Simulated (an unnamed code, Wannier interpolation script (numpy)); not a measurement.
# MgCd: Hall response under strain, part 2 of 2

Aim: follow the Hall conductivities of MgCd as the cell is strained.

unnamed code; PBE, plane waves, spinors with spin–orbit coupling; Wannier interpolation.

So far. Step 6 (Wannier functions): The run wrote the overlaps, projections and energies for the next step. Step 8 (SCF on spinors, the unnamed code): The run, held to time reversal, converged; its Fermi energy lies at 9.97 eV on this program's zero.

## Step 9: Overlaps and projections

Level of this step: PBE plane-wave DFT on spinors with spin-orbit coupling, PAW potentials; Wannier functions (unnamed code).

The Wannier step is made anew for this run.

Trial orbitals: Mg 3s, Mg 3p, Cd 5s, Cd 5p and Cd 4d (26 spinor functions). The windows are counted from the Fermi energy of the run before: outer to 31.4 eV above it, frozen to 2.8 eV.

input.yaml

```yaml
crystal:
  lattice:
    - [3.3792903, 0.0, 0.0]
    - [0.0, 3.3792903, 0.0]
    - [0.0, 0.0, 3.91076418]
  atoms:
    - { symbol: Mg, position: [0.5, 0.5, 0.5] }
    - { symbol: Cd, position: [0.0, 0.0, 0.0] }
kpoints:
  mp_grid: { grid: [6, 6, 6] }
scf:
  occupations: { method: fermi_dirac, width: 0.05 }
  n_extra_bands: 14
  max_iter: 120
hamiltonian:
  xc: pbe
magnetization:
  noncollinear: true
  spin_orbit: true
checkpoint:
  read: ck
output:
  wannier:
    kmesh: [4, 4, 4]
    projections:
      - { species: Mg, l: s, shell: 3 }
      - { species: Mg, l: p, shell: 3 }
      - { species: Cd, l: s, shell: 5 }
      - { species: Cd, l: p, shell: 5 }
      - { species: Cd, l: d, shell: 4 }
    seedname: w
    disentanglement: { window: [0.5, 41.34], frozen_window: [0.5, 12.74] }
```

Command:

```
dft run input.yaml --threads 2 --pin off --max-ram 5120MiB --backend cpu --events-out ev --progress --plain --runs-dir out
```

Numbers of over 12 decimals in the logs are rounded to 6 here.

What it wrote:

```text
[...]
Crystal: 2 atoms, lattice volume = 44.659 Å³
Basis set: ecut = 420 eV, 885 PW (Γ)
Bands: 44, of which v1, the nominal top of the filled ones, is band 30 counted from 1 (29 counted from 0)
Symmetry: 16 space group operations + 16 with time reversal
[...]
k-points: 40 of 216
Projection manifold: j_resolved (fully-relativistic pseudo-atomic orbitals)
[...]
k-point 0: bands = [... 26 lower, 2.0839, 2.0839, 11.5653, 11.5653, 13.8758, 13.8758, 14.7767, 14.7767, ... 10 higher]
  k-point 1: bands = [... 26 lower, 2.3787, 2.3787, 9.4286, 9.4286, 15.0733, 15.0733, 15.2875, 15.2875, ... 10 higher]
  k-point 2: bands = [... 26 lower, 3.2740, 3.2740, 6.9129, 6.9129, 15.9386, 15.9386, 16.1736, 16.1736, ... 10 higher]
  k-point 39: bands = [... 26 lower, 10.6816, 10.6816, 10.9792, 10.9792, 11.2332, 11.2332, 11.3386, 11.3386, ... 10 higher]
[key lines of the parts left out:]
SCF converged after 2 iterations
Magnetization: |M| = 0.0000 μB,  M = (+0.0000, +0.0000, +0.0000) μB
Free energy (F): -10181.148297 eV
Fermi energy:    9.965692 eV
```

Elapsed: 24 s, on 2 threads of Arm Neoverse V2, shared host; peak memory 0.55 GiB.

The run warns that some states missed the solver's threshold; the test on the path below shows whether that reached the model.

The run wrote the overlaps, projections and energies for the next step.

## Step 10: Berry-phase sums

The script again builds its own model from the overlaps and sums it.

berry.in

```
seed = w
model = projections
fermi_energy = 9.96568
temperature = 300
threads = 2
electrons = 14
meshes = 20 20 20  40 40 40  60 60 60
reduce_mesh = true
outer_window = 0.5 41.13
frozen_window = 0.5 12.97
subspace_iterations = 15
spread_steps = 150
start = atomic
l_leaves_out = 2 4  # p shells of the metals
broadening = 0.1
bands_file = bands.tsv
path = 0 0 0  0 0.5 0  0.5 0.5 0  0 0 0  0 0 0.5  0 0.5 0.5
check_window = 1.5
```

Command:

```
python berry.py berry.in
```

What it wrote:

```text
Wannier interpolation of Berry-phase quantities

 bands 88, functions 26, k-points 64 (4 4 4), neighbours 6
 states in the outer window: 56 to 70; frozen: 14 to 22
 subspace: Omega_I = 24.2194 A^2 after 15 iterations; least singular value of the projections 1.56e-01; spread descent 27 steps; share on the trial orbitals 0.9879
 total spread 39.1959 A^2
   n      centre (A)                     spread (A^2)
   1    1.6896    1.6896    1.9554     2.1326
   2    1.6896    1.6896    1.9554     2.1326
   3    1.6896    1.6896    1.9554     2.0110
   4    1.6896    1.6896    1.9554     2.0110
   5    1.6896    1.6896    1.9554     1.9801
   6    1.6896    1.6896    1.9554     1.9801
[...]
sums are averaged over 32 operations of the point group (16 with time reversal)
 Fermi level of the model for 14 electrons at 300 K: 9.9558 eV (-10 meV from the typed one)

 bands on the path within 1.5 eV of the Fermi level: miss against the run's own, r.m.s. 157.7 meV, largest 388 meV (190 levels)
 model ready after 5 s

 anomalous Hall conductivity at the Fermi level (S/cm)
   mesh            T = 0: yz          zx          xy    |  T: yz          zx          xy       seconds   points summed
   20   20   20          0.0         0.0         0.0  |         0.0         0.0         0.0       4.2      8000
   40   40   40          0.0         0.0         0.0  |         0.0         0.0         0.0       4.1      8064
   60   60   60          0.0         0.0         0.0  |         0.0         0.0         0.0       9.3     18432
 mesh 20 20 20: spin Hall z:xy x:yz y:zx      64.1       2.7      -9.6; orbital      47.9      44.8      66.6; Nernst   0.000   0.000   0.000
 mesh 40 40 40: spin Hall z:xy x:yz y:zx      98.9      24.1      41.4; orbital      50.1      46.3      70.5; Nernst   0.000   0.000   0.000
 mesh 60 60 60: spin Hall z:xy x:yz y:zx      88.1      21.7      22.8; orbital      47.7      45.3      69.5; Nernst   0.000   0.000   0.000
 largest part removed by the averaging on the shifted mesh 20 20 20 (noise of model and mesh): ahc 0, shc 7, ohc 10

 at the Fermi level, T = 300 K: states below 13.999, density of states 0.635 /eV a cell
[...]
plasma energies xx yy zz (eV):    8.333    8.333    9.348
[...]
spin Hall conductivity ((hbar/e) S/cm); rows current, columns field
   x         0.0        0.0        0.0
             0.0        0.0       21.7
             0.0      -22.8        0.0
   y         0.0        0.0      -21.7
             0.0        0.0        0.0
            22.8        0.0        0.0
   z         0.0       88.1        0.0
           -88.1        0.0        0.0
             0.0        0.0        0.0
 orbital (atom-centred) Hall conductivity ((hbar/e) S/cm); rows current, columns field
   x         0.0        0.0        0.0
             0.0        0.0       45.3
             0.0      -69.5        0.0
   y         0.0        0.0      -45.3
             0.0        0.0        0.0
            69.5        0.0        0.0
   z         0.0       47.7        0.0
           -47.7        0.0        0.0
             0.0        0.0        0.0
[...]
done after 23 s
```

It took 23 s on 2 threads; peak memory 0.28 GiB.

The model misses the run's bands near the Fermi energy by more than 50 meV r.m.s. or 400 meV, so its sums are not taken as properties.

Numbers from this step:

* least singular value of the projections: 0.1557
* miss along the path near the Fermi energy, r.m.s.: 0.1577 eV
* miss along the path near the Fermi energy, largest: 0.3883 eV

## Step 11: What came out

| Item | Value |
| --- | --- |
| comparison | none obtained |

In words: Fewer than two runs gave values that stand (unstrained: the model missed its limits, volume strain -0.030: the model missed its limits and volume strain +0.060: the model missed its limits), so the series gives no comparison.

[Logs and program files are shortened in this print: banners, set-up blocks, solver, clock and traceback lines can be left out without a mark of their own.]

[Logs are printed without paths, hosts, clocks, repeated set-up lines and the standing remarks that a program may print on its own settings, such as how far it seeks lower states.]

[Hosts, paths, dates, database ids (printed as entryN), source tags and the programs' standing remarks are cut or masked in the printed files.]

[Where a cell is said to come from a database of computed structures, the database is the Materials Project.]

[Lattice constants of own cells that a recipe calls measured were typed without a cited source.]
